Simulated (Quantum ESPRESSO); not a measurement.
# Monolayer Al2O3: surface electronic structure, part 2 of 2

Wanted: the bands by layer, the work function or ionisation potential, and valence spectra of monolayer Al2O3.

Quantum ESPRESSO 7.5; DFT, PBEsol, plane waves, ultrasoft GBRV pseudopotentials, scalar-relativistic (the session's first sound run).

So far. Step 2 (The crystal that the slab is cut from): At this level the gap is 4.77 eV on the k-mesh of the self-consistent run, which can miss the band edges. Step 7 (With LDA: self-consistent run): The value for the gap on the k-mesh stays at 4.83 eV, as in step 4 (changed since: LDA ultrasoft GBRV and potentials gbrv-LDA-1.5).

## (9) With LDA

File bands.in:

```
&control
  calculation = 'bands'
  prefix = 'pes'
  outdir = './tmp'
  pseudo_dir = './pp'
  verbosity = 'high'
/
&system
  ibrav = 0
  nat = 5
  ntyp = 2
  ecutwfc = 40.0
  ecutrho = 200.0
  occupations = 'smearing'
  nbnd = 20
  smearing = 'fd'
  degauss = 0.00147
/
&electrons
  conv_thr = 5e-09
  mixing_beta = 0.3
  electron_maxstep = 120
  mixing_mode = 'local-TF'
  diago_full_acc = .true.
/
ATOMIC_SPECIES
O 15.9990 o_lda_v1.2.uspp.F.UPF
Al 26.9815 al_lda_v1.uspp.F.UPF
CELL_PARAMETERS angstrom
 2.884324830 0.000000000 0.000000000
 -1.442162410 2.497897410 0.000000000
 0.000000000 0.000000000 19.151435160
ATOMIC_POSITIONS crystal
O 0.333333330 0.666666670 0.607345220
Al 0.000000000 0.000000000 0.572262300
O 0.666666670 0.333333330 0.500000000
Al 0.000000000 0.000000000 0.427737700
O 0.333333330 0.666666670 0.392654780
K_POINTS crystal
48
 0.33333333 0.33333333 0.00000000 1
 0.31666667 0.31666667 0.00000000 1
 0.30000000 0.30000000 0.00000000 1
 0.28333333 0.28333333 0.00000000 1
 0.26666667 0.26666667 0.00000000 1
 0.25000000 0.25000000 0.00000000 1
 ! [... 40 more points ...]
 0.36666667 0.26666667 0.00000000 1
 0.35000000 0.30000000 0.00000000 1
```

On the command line:

```bash
> OMP_NUM_THREADS=1 mpirun -n 8 pw.x -nk 8 -in bands.in > bands.out
```

Elapsed: 6.7 s, on 8 MPI ranks of Arm Neoverse V2, shared host.

A(k,E), total over k along the path and E. Zero: valence-band maximum.

Ten even steps from '0' (0.00 eV⁻¹) to '9' (4.73 eV⁻¹), each cell a mean:
```
000000110013331000221111000000
000000011000000011000000000000
000000001100000110000000000000
000000000020002100000000000000
000000000002220000000000000000
000000000000000000000000000000
000000000000000000000000000000
000000000000000000000000000000
000000000000000000000000000000
000000000000000000000000000000
000000000000000000000000000000
000000000000000000000000000000
222343322333333322322111122222
222212345556665545555666533222
331012334579998543221122332234
002443444654445753333344334200
222134335321012344344544431122
113431233100000122321000024211
553112330000000002122100001565
332223211000000001210222222223
322343222222222222242000000123
333210000000000000013432334433
```
Columns: k along the path (Å⁻¹) from 0 to 3.44; rows upwards: E (eV) from -5.92 to 7.48.

Peaks of A(k,E) at the labelled points: for each region the eleven nearest the zero at most, each over 6 % of that point's highest, and the highest may be left out; weight and spread sum the levels within three half widths or 0.3 eV, so near peaks share levels. Peaks of the spectral function, the first 40 of 58 rows:

| point | weight on | E (eV) | A (1/eV) | weight near the peak | rms spread of levels (eV) |
| --- | --- | --- | --- | --- | --- |
| K | total | -5.64 | 2.393 | 1 | 0 |
| K | total | -5.18 | 2.454 | 1 | 0 |
| K | total | -4.1 | 3.907 | 3 | 0.16 |
| K | total | -3.88 | 3.206 | 3 | 0.16 |
| K | total | -2.88 | 2.286 | 1 | 0 |
| K | total | -1.26 | 2.985 | 2 | 0.105 |
| K | total | -1.12 | 2.989 | 2 | 0.105 |
| K | total | 0 | 2.208 | 1 | 0 |
| K | top | -5.64 | 0.401 | 0.152 | 0 |
| K | top | -5.18 | 0.677 | 0.287 | 0 |
| K | top | -4.04 | 1.358 | 0.986 | 0.135 |
| K | top | -3.86 | 1.318 | 0.986 | 0.135 |
| K | top | -2.88 | 0.735 | 0.32 | 0 |
| K | top | -1.1 | 1.018 | 0.602 | 0.099 |
| K | top | 0 | 0.776 | 0.353 | 0 |
| K | middle | -5.64 | 1.178 | 0.527 | 0 |
| K | middle | -5.18 | 0.565 | 0.198 | 0 |
| K | middle | -4.22 | 1.486 | 0.71 | 0.072 |
| K | middle | -2.88 | 0.738 | 0.332 | 0 |
| K | middle | -1.28 | 0.967 | 0.464 | 0.047 |
| K | middle | 0 | 0.46 | 0.208 | 0 |
| Γ | total | -5.02 | 2.147 | 1 | 0 |
| Γ | total | -2.06 | 2.585 | 1 | 0 |
| Γ | total | -1.48 | 5.582 | 4 | 0.134 |
| Γ | total | -1.24 | 5.648 | 4 | 0.134 |
| Γ | total | -0.6 | 4.952 | 3 | 0.166 |
| Γ | total | -0.28 | 2.993 | 3 | 0.166 |
| Γ | total | 4.84 | 2.142 | 1 | 0 |
| Γ | total | 7.34 | 2.743 | 2 | 0.123 |
| Γ | top | -5.02 | 0.331 | 0.152 | 0 |
| Γ | top | -2.06 | 0.938 | 0.366 | 0 |
| Γ | top | -1.46 | 1.968 | 1.595 | 0.132 |
| Γ | top | -1.24 | 2.416 | 1.595 | 0.132 |
| Γ | top | -0.6 | 0.903 | 0.628 | 0.176 |
| Γ | top | -0.26 | 0.869 | 0.628 | 0.176 |
| Γ | top | 4.84 | 0.352 | 0.162 | 0 |
| Γ | top | 7.32 | 1.13 | 0.777 | 0.122 |
| Γ | middle | -5.02 | 0.774 | 0.362 | 0 |
| Γ | middle | -2.06 | 0.303 | 0.091 | 0 |
| Γ | middle | -1.48 | 1.259 | 0.552 | 0.024 |

Levels are drawn here with a half width of 0.15 eV, so heights of A(k,E) don't compare between steps with other widths.

## (10) Constant-energy maps: self-consistent run

This step: DFT, PBEsol, plane waves, ultrasoft GBRV pseudopotentials, scalar-relativistic (Quantum ESPRESSO 7.5).

Analysers record intensity over the zone at fixed energy, so the same weights are taken on a square grid of wave vectors.

File scf.in:

```
&control
  calculation = 'scf'
  prefix = 'pes'
  outdir = './tmp'
  pseudo_dir = './pp'
  tprnfor = .true.
/
&system
  ibrav = 0
  nat = 5
  ntyp = 2
  ecutwfc = 40.0
  ecutrho = 200.0
  occupations = 'smearing'
  nbnd = 20
  smearing = 'fd'
  degauss = 0.00147
/
&electrons
  conv_thr = 5e-09
  mixing_beta = 0.3
  electron_maxstep = 120
  mixing_mode = 'local-TF'
/
ATOMIC_SPECIES
O 15.9990 o_pbesol_v1.2.uspp.F.UPF
Al 26.9815 al_pbesol_v1.uspp.F.UPF
CELL_PARAMETERS angstrom
 2.884324830 0.000000000 0.000000000
 -1.442162410 2.497897410 0.000000000
 0.000000000 0.000000000 19.151435160
ATOMIC_POSITIONS crystal
O 0.333333330 0.666666670 0.607345220
Al 0.000000000 0.000000000 0.572262300
O 0.666666670 0.333333330 0.500000000
Al 0.000000000 0.000000000 0.427737700
O 0.333333330 0.666666670 0.392654780
K_POINTS automatic
12 12 1 0 0 0
```

On the command line:

```bash
> OMP_NUM_THREADS=1 mpirun -n 8 pw.x -nk 8 -in scf.in > scf.out
```

Run time: 12 s. Hardware: 8 MPI ranks; 99 s of CPU time.

Numbers from this step:

- free energy: -1505.0444 eV
- Fermi energy: -1.825 eV
- gap on the k-mesh: 4.825 eV

## (11) Maps in the surface zone

bands.in: that of step 9 with these lines changed.

```diff
@@ -26,4 +26,4 @@
 ATOMIC_SPECIES
-O 15.9990 o_lda_v1.2.uspp.F.UPF
-Al 26.9815 al_lda_v1.uspp.F.UPF
+O 15.9990 o_pbesol_v1.2.uspp.F.UPF
+Al 26.9815 al_pbesol_v1.uspp.F.UPF
 CELL_PARAMETERS angstrom
@@ -39,11 +39,11 @@
 K_POINTS crystal
-48
- 0.33333333 0.33333333 0.00000000 1
- 0.31666667 0.31666667 0.00000000 1
- 0.30000000 0.30000000 0.00000000 1
- 0.28333333 0.28333333 0.00000000 1
- 0.26666667 0.26666667 0.00000000 1
- 0.25000000 0.25000000 0.00000000 1
- ! [... 40 more points ...]
- 0.36666667 0.26666667 0.00000000 1
- 0.35000000 0.30000000 0.00000000 1
+81
+ 0.28387490 -0.26211970 0.00000000 1
+ 0.37339050 -0.30687750 0.00000000 1
+ 0.46290620 -0.35163530 0.00000000 1
+ -0.44757820 -0.39639310 0.00000000 1
+ -0.35806260 -0.44115100 0.00000000 1
+ -0.26854690 -0.48590880 0.00000000 1
+ ! [... 73 more points ...]
+ -0.08951560 0.04475780 0.00000000 1
+ 0.00000000 0.00000000 0.00000000 1
```

On the command line:

```bash
> OMP_NUM_THREADS=1 mpirun -n 8 pw.x -nk 8 -in bands.in > bands.out
```

Run time: 11 s. Hardware: 8 MPI ranks; 90 s of CPU time.

A(k, E = -0.30 eV), top over kx and ky. Zero: valence-band maximum; centre [0, 0, 0]; axes [1, 0, 0], [0, 1, 0].

Values in eV⁻¹, 12 rows by 16 columns, each cell a mean:
```
0.30 0.93 0.85 0.50 0.32 0.63 0.84 0.42 0.42 0.84 0.63 0.32 0.50 0.85 0.93 0.30
0.21 0.76 1.16 0.26 0.16 0.29 0.56 0.45 0.45 0.56 0.29 0.16 0.26 1.16 0.76 0.21
0.36 0.89 0.75 0.54 0.47 0.74 0.86 0.45 0.45 0.86 0.74 0.47 0.54 0.75 0.89 0.36
0.83 0.37 0.28 0.52 0.87 0.99 0.62 0.46 0.46 0.62 0.99 0.87 0.52 0.28 0.37 0.83
0.90 0.67 0.78 0.44 0.63 0.35 0.17 0.16 0.16 0.17 0.35 0.63 0.44 0.78 0.67 0.90
0.20 0.22 0.56 1.07 0.47 0.17 0.19 0.39 0.39 0.19 0.17 0.47 1.07 0.56 0.22 0.20
0.20 0.22 0.56 1.07 0.47 0.17 0.19 0.39 0.39 0.19 0.17 0.47 1.07 0.56 0.22 0.20
0.90 0.67 0.78 0.44 0.63 0.35 0.17 0.16 0.16 0.17 0.35 0.63 0.44 0.78 0.67 0.90
0.83 0.37 0.28 0.52 0.87 0.99 0.62 0.46 0.46 0.62 0.99 0.87 0.52 0.28 0.37 0.83
0.36 0.89 0.75 0.54 0.47 0.74 0.86 0.45 0.45 0.86 0.74 0.47 0.54 0.75 0.89 0.36
0.21 0.76 1.16 0.26 0.16 0.29 0.56 0.45 0.45 0.56 0.29 0.16 0.26 1.16 0.76 0.21
0.30 0.93 0.85 0.50 0.32 0.63 0.84 0.42 0.42 0.84 0.63 0.32 0.50 0.85 0.93 0.30
```
Columns: kx (Å⁻¹) from -1.56 to 1.56; rows upwards: ky (Å⁻¹) from -1.56 to 1.56.

A(k, E = -0.80 eV), top over kx and ky. Zero: valence-band maximum; centre [0, 0, 0]; axes [1, 0, 0], [0, 1, 0].

Ten even steps from '0' (0.10 eV⁻¹) to '9' (1.59 eV⁻¹):
```
81066100400166018
50050355755305005
50050266866205005
71066100300166017
44461001910016444
01771126562117710
04614855155841640
62401622322610426
00200644144600200
62401622322610426
04614855155841640
01771126562117710
44461001910016444
71066100300166017
50050266866205005
50050355755305005
81066100400166018
```
Columns: kx (Å⁻¹) from -1.56 to 1.56; rows upwards: ky (Å⁻¹) from -1.56 to 1.56.

Levels are drawn here with a half width of 0.1 eV, so heights of A(k,E) don't compare between steps with other widths.

In the map at -0.30 eV the intensity peaks 0.97 Å⁻¹ from the map's centre (the map runs past the first zone), and 49 % of the points pass 30 % of that peak; the grid step of 0.20 Å⁻¹ is coarse against sharp contours.

## (12) Outcome

- ionisation potential: 8.43 eV
- electron affinity (Kohn–Sham): 3.61 eV

**Reading.** The valence top of monolayer Al2O3 lies 8.43 eV below the vacuum and the lowest empty level 3.61 eV. The gap on the path is indirect, from a point between K and Γ to Γ. The structure comes from a computed Materials Project entry, not from a measurement. The in-plane lattice is the parent's, not this functional's own, and band edges are sensitive to such strain. The affinity uses the Kohn–Sham gap, which is too small, so the true affinity is lower and the true ionisation potential usually higher.

[Logs are printed without paths, hosts, clocks, repeated set-up lines and the standing remarks that a program may print on its own settings, such as how far it seeks lower states.]

[Hosts, paths, dates, database ids (printed as entryN), source tags and the programs' standing remarks are cut or masked in the printed files.]

[Maps of the electrostatic potential energy from the unnamed code leave out the sawtooth potential of an applied field or a dipole correction, so their vacuum need not be flat; work functions include it.]
